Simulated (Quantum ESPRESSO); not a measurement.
# CeO2: band edges, effective masses and transport, part 5 of 6

How do electrons and holes move in CeO2? Find the band edges, their curvature and the transport coefficients against doping.

Quantum ESPRESSO 7.5; DFT PBE, scalar-relativistic, plane waves, SSSP efficiency pseudopotentials.

So far, gap on the ground-state mesh (eV): step 2 (a first look on a coarse mesh) 2.07; step 3 (relaxing the structure) 1.86. The relaxed cell has a = 5.469 Å (conventional setting).

## 7. Search between mesh points

An extremum need not lie on a mesh point. Small steps around each candidate give slope and curvature, and a Newton step moves towards the true extremum.

Contents of bands.in:

```
&CONTROL
  verbosity = 'high'
  calculation = 'bands'
  prefix      = 'x'
  outdir      = './tmp'
  pseudo_dir  = './pseudo'
/
&SYSTEM
  nbnd = 21
  ibrav       = 0
  nat         = 3
  ntyp        = 2
  ecutwfc     = 60.0
  ecutrho     = 480.0
  occupations = 'fixed'
/
&ELECTRONS
  diago_full_acc = .true.
  diago_thr_init = 1.0d-9
  conv_thr         = 1.0d-12
  mixing_beta      = 0.7
  electron_maxstep = 100
/
ATOMIC_SPECIES
 Ce    140.1160  Ce.upf
 O      15.9990  O.upf
CELL_PARAMETERS angstrom
     0.000000000    2.734459439    2.734459439
     2.734459439    0.000000000    2.734459439
     2.734459439    2.734459439    0.000000000
ATOMIC_POSITIONS crystal
 Ce     0.000000000   0.000000000   0.000000000
 O      0.250000000   0.250000000   0.250000000
 O      0.750000000   0.750000000   0.750000000
K_POINTS crystal
 19
   0.000000000  0.277777778 -0.277777778 1
   0.000000000  0.301834039 -0.253721517 1
   0.024056261  0.277777778 -0.253721517 1
   0.024056261  0.301834039 -0.277777778 1
   0.017010345  0.294788123 -0.243757087 1
  -0.017010345  0.294788123 -0.277777778 1
   0.017010345  0.311798469 -0.260767432 1
  -0.017010345  0.277777778 -0.260767432 1
   0.034020691  0.294788123 -0.260767432 1
   0.000000000  0.260767432 -0.260767432 1
   0.000000000  0.253721517 -0.301834039 1
  -0.024056261  0.277777778 -0.301834039 1
  -0.024056261  0.253721517 -0.277777778 1
  -0.017010345  0.260767432 -0.311798469 1
   0.017010345  0.260767432 -0.277777778 1
  -0.017010345  0.243757087 -0.294788123 1
   0.017010345  0.277777778 -0.294788123 1
  -0.034020691  0.260767432 -0.294788123 1
   0.000000000  0.294788123 -0.294788123 1
```

Launch:

```console
OMP_NUM_THREADS=1 mpirun -n 4 pw.x -nk 4 -in bands.in > bands.out
```

The program printed:

```text
[banner, memory and clock lines left out]
Program PWSCF v.7.5

     file Ce.upf: wavefunction(s)  6S 0P 5D 0D 4F 0F renormalized
     file O.upf: wavefunction(s)  2P renormalized

     Atomic positions and unit cell read from directory:
     ./tmp/x.save/

     Message from routine setup:
     using ibrav=0 with symmetry is DISCOURAGED, use correct ibrav instead

     G-vector sticks info

     bravais-lattice index     =            0
     lattice parameter (alat)  =       7.3078  a.u.
     unit-cell volume          =     275.9568 (a.u.)^3
     number of atoms/cell      =            3
     number of atomic types    =            2
     number of electrons       =        24.00
     number of Kohn-Sham states=           21
     kinetic-energy cutoff     =      60.0000  Ry
     charge density cutoff     =     480.0000  Ry
     Exchange-correlation= SLA  PW   PBX  PBC
                           (   1   4   3   4   0   0   0)

     celldm(1)=   7.307778  celldm(2)=   0.000000  celldm(3)=   0.000000
     celldm(4)=   0.000000  celldm(5)=   0.000000  celldm(6)=   0.000000

     crystal axes: (cart. coord. in units of alat)
               a(1) = (   0.000000   0.707107   0.707107 )
               a(2) = (   0.707107   0.000000   0.707107 )
               a(3) = (   0.707107   0.707107   0.000000 )

     reciprocal axes: (cart. coord. in units 2 pi/alat)
               b(1) = ( -0.707107  0.707107  0.707107 )
               b(2) = (  0.707107 -0.707107  0.707107 )
               b(3) = (  0.707107  0.707107 -0.707107 )

     PseudoPot. # 1 for Ce read from file:
     ./pseudo/Ce.upf
     Pseudo is Projector augmented-wave + core cor, Zval = 12.0
     Shape of augmentation charge: BESSEL
     Using radial grid of 1102 points,  8 beta functions with:
                l(1) =   0
                l(2) =   0
                l(3) =   1
                l(4) =   1
                l(5) =   2
                l(6) =   2
                l(7) =   3
                l(8) =   3
     Q(r) pseudized with 0 coefficients

     PseudoPot. # 2 for O  read from file:
     ./pseudo/O.upf
     Pseudo is Projector augmented-wave + core cor, Zval =  6.0
     Shape of augmentation charge: BESSEL
     Using radial grid of 1095 points,  4 beta functions with:
                l(1) =   0
                l(2) =   0
                l(3) =   1
                l(4) =   1
     Q(r) pseudized with 0 coefficients

     atomic species   valence    mass     pseudopotential
     Ce               12.00   140.11600     Ce( 1.00)
     O                 6.00    15.99900     O ( 1.00)

     48 Sym. Ops., with inversion, found

   Cartesian axes

     site n.     atom                  positions (alat units)
         1        Ce     tau(   1) = (   0.0000000   0.0000000   0.0000000  )
         2        O      tau(   2) = (   0.3535534   0.3535534   0.3535534  )
         3        O      tau(   3) = (   1.0606602   1.0606602   1.0606602  )

   Crystallographic axes

     site n.     atom                  positions (cryst. coord.)
         1        Ce     tau(   1) = (  0.0000000  0.0000000  0.0000000  )
         2        O      tau(   2) = (  0.2500000  0.2500000  0.2500000  )
         3        O      tau(   3) = (  0.7500000  0.7500000  0.7500000  )

     number of k points=    19
                       cart. coord. in units 2pi/alat
        k(    1) = (   0.0000000  -0.3928371   0.3928371), wk =   0.1052632
        k(    2) = (   0.0340207  -0.3928371   0.3928371), wk =   0.1052632
        k(    3) = (  -0.0000000  -0.3588164   0.3928371), wk =   0.1052632
        k(    4) = (   0.0000000  -0.3928371   0.4268578), wk =   0.1052632
        k(    5) = (   0.0240563  -0.3687808   0.3928371), wk =   0.1052632
        k(    6) = (   0.0240563  -0.4168934   0.3928371), wk =   0.1052632
        [...]

                       cryst. coord.
        k(    1) = (  -0.0000000   0.2777778  -0.2777778), wk =   0.1052632
        k(    2) = (   0.0000000   0.3018340  -0.2537215), wk =   0.1052632
        k(    3) = (   0.0240563   0.2777778  -0.2537215), wk =   0.1052632
        k(    4) = (   0.0240563   0.3018340  -0.2777778), wk =   0.1052632
        k(    5) = (   0.0170103   0.2947881  -0.2437571), wk =   0.1052632
        k(    6) = (  -0.0170103   0.2947881  -0.2777778), wk =   0.1052632
        [...]

     Dense  grid:    48869 G-vectors     FFT dimensions: (  54,  54,  54)

     Smooth grid:    17261 G-vectors     FFT dimensions: (  40,  40,  40)

     Dynamical RAM for                 wfc:       0.69 MB

     Dynamical RAM for     wfc (w. buffer):       0.69 MB

     Dynamical RAM for           str. fact:       1.49 MB

     Dynamical RAM for           local pot:       0.00 MB

     Dynamical RAM for          nlocal pot:       1.59 MB

     Dynamical RAM for                qrad:       8.44 MB

     Dynamical RAM for          rho,v,vnew:       5.84 MB

     Dynamical RAM for           G-vectors:       2.93 MB

     Dynamical RAM for          h,s,v(r/c):       0.08 MB

     Dynamical RAM for          <psi|beta>:       0.02 MB

     Dynamical RAM for                 psi:       1.39 MB

     Dynamical RAM for                hpsi:       1.39 MB

     Dynamical RAM for                spsi:       1.39 MB

     Dynamical RAM for      wfcinit/wfcrot:       1.40 MB

     Dynamical RAM for           addusdens:     104.39 MB

     The potential is recalculated from file :
     ./tmp/x.save/charge-density

     Starting wfcs are   40 randomized atomic wfcs
     Checking if some PAW data can be deallocated...
       PAW data deallocated on    2 nodes for type:  1
       PAW data deallocated on    2 nodes for type:  2

     Band Structure Calculation
     Davidson diagonalization with overlap

     Computing kpt #:     1  of     5 on this pool

     Computing kpt #:     2  of     5 on this pool

     Computing kpt #:     3  of     5 on this pool

     Computing kpt #:     4  of     5 on this pool

     Computing kpt #:     5  of     5 on this pool

     ethr =  1.00E-09,  avg # of iterations = 27.8

     End of band structure calculation

          k = 0.0000-0.3928 0.3928 (  2165 PWs)   bands (ev):

   -21.8290  -7.3555  -6.9388  -4.4726  -2.8081  -2.6833   7.9474   8.2553
     8.4471   9.1771   9.2984  10.4663  12.3947  12.5283  12.6270  12.6989
    12.7051  12.8368  13.2323  16.5648  17.7016

          k = 0.0340-0.3928 0.3928 (  2166 PWs)   bands (ev):

   -21.8292  -7.3833  -6.9009  -4.4720  -2.9141  -2.5857   7.9430   8.2360
     8.4551   9.1964   9.2984  10.4564  12.3934  12.5264  12.6271  12.6551
    12.7511  12.8425  13.2312  16.5761  17.6914

          k =-0.0000-0.3588 0.3928 (  2162 PWs)   bands (ev):

   -21.8366  -7.3781  -6.8147  -4.4557  -2.9363  -2.6409   7.9259   8.1526
     8.4824   9.2065   9.2083  10.4662  12.4028  12.5341  12.6309  12.7152
    12.7257  12.8371  13.2020  16.5998  17.6517

          k = 0.0000-0.3928 0.4269 (  2168 PWs)   bands (ev):

   -21.8215  -7.3305  -7.0517  -4.4988  -2.7162  -2.6924   7.9517   8.3720
     8.3905   9.1833   9.3873  10.4520  12.3883  12.5218  12.6148  12.6816
    12.6995  12.8339  13.2646  16.5456  17.7480

     [... levels at further points cut ...]
          k =-0.0000-0.4169 0.4169 (  2161 PWs)   bands (ev):

   -21.8190  -7.3099  -7.1023  -4.5033  -2.7500  -2.6344   7.9354   8.4058
     8.4117   9.1666   9.4177  10.4484  12.3860  12.5195  12.6150  12.6690
    12.6974  12.8361  13.2763  16.5315  17.7702

     XML data file, pseudopotentials, collected wavefunctions
```

Run time: 4.8 s. Hardware: 4 MPI ranks of Intel Xeon Platinum 8488C (Sapphire Rapids), shared host; peak memory 0.17 GiB.

## 8. Search between mesh points

Contents of bands.in:

```
&CONTROL
  verbosity = 'high'
  calculation = 'bands'
  prefix      = 'x'
  outdir      = './tmp'
  pseudo_dir  = './pseudo'
/
&SYSTEM
  nbnd = 21
  ibrav       = 0
  nat         = 3
  ntyp        = 2
  ecutwfc     = 60.0
  ecutrho     = 480.0
  occupations = 'fixed'
/
&ELECTRONS
  diago_full_acc = .true.
  diago_thr_init = 1.0d-9
  conv_thr         = 1.0d-12
  mixing_beta      = 0.7
  electron_maxstep = 100
/
ATOMIC_SPECIES
 Ce    140.1160  Ce.upf
 O      15.9990  O.upf
CELL_PARAMETERS angstrom
     0.000000000    2.734459439    2.734459439
     2.734459439    0.000000000    2.734459439
     2.734459439    2.734459439    0.000000000
ATOMIC_POSITIONS crystal
 Ce     0.000000000   0.000000000   0.000000000
 O      0.250000000   0.250000000   0.250000000
 O      0.750000000   0.750000000   0.750000000
K_POINTS crystal
 19
   0.000000000  0.267983760 -0.267983760 1
   0.000000000  0.276002514 -0.259965006 1
   0.008018754  0.267983760 -0.259965006 1
   0.008018754  0.276002514 -0.267983760 1
   0.005670115  0.273653875 -0.256643530 1
  -0.005670115  0.273653875 -0.267983760 1
   0.005670115  0.279323990 -0.262313645 1
  -0.005670115  0.267983760 -0.262313645 1
   0.011340230  0.273653875 -0.262313645 1
   0.000000000  0.262313645 -0.262313645 1
   0.000000000  0.259965006 -0.276002514 1
  -0.008018754  0.267983760 -0.276002514 1
  -0.008018754  0.259965006 -0.267983760 1
  -0.005670115  0.262313645 -0.279323990 1
   0.005670115  0.262313645 -0.267983760 1
  -0.005670115  0.256643530 -0.273653875 1
   0.005670115  0.267983760 -0.273653875 1
  -0.011340230  0.262313645 -0.273653875 1
   0.000000000  0.273653875 -0.273653875 1
```

The program printed:

```text
[banner, memory and clock lines left out]
Program PWSCF v.7.5

     file Ce.upf: wavefunction(s)  6S 0P 5D 0D 4F 0F renormalized
     file O.upf: wavefunction(s)  2P renormalized

     Atomic positions and unit cell read from directory:
     ./tmp/x.save/

     Message from routine setup:
     using ibrav=0 with symmetry is DISCOURAGED, use correct ibrav instead

     G-vector sticks info

     bravais-lattice index     =            0
     lattice parameter (alat)  =       7.3078  a.u.
     unit-cell volume          =     275.9568 (a.u.)^3
[...]
12.7327  12.8394  13.2066  16.5903  17.6611

          k = 0.0000-0.3676 0.3790 (  2160 PWs)   bands (ev):

[...]
12.7270  12.8396  13.1964  16.6006  17.6458

          k =-0.0000-0.3790 0.3903 (  2168 PWs)   bands (ev):

[...]
12.7105  12.8376  13.2173  16.5792  17.6781

     [... levels at further points cut ...]
          k =-0.0000-0.3870 0.3870 (  2167 PWs)   bands (ev):

   -21.8316  -7.3630  -6.8979  -4.4652  -2.8498  -2.6711   7.9409   8.2177
     8.4656   9.1808   9.2667  10.4681  12.3973  12.5304  12.6294  12.7069
    12.7079  12.8375  13.2215  16.5746  17.6850

     XML data file, pseudopotentials, collected wavefunctions
```

Run time: 4.7 s. Hardware: 4 MPI ranks; peak memory 0.18 GiB.

[end of part 5 of 6]

[Launcher and loader lines and one remark on files are left out of these logs.]

[Logs are printed without paths, hosts, clocks, repeated set-up lines and the standing remarks that a program may print on its own settings, such as how far it seeks lower states.]

[Hosts, paths, dates, database ids (printed as entryN), source tags and the programs' standing remarks are cut or masked in the printed files.]
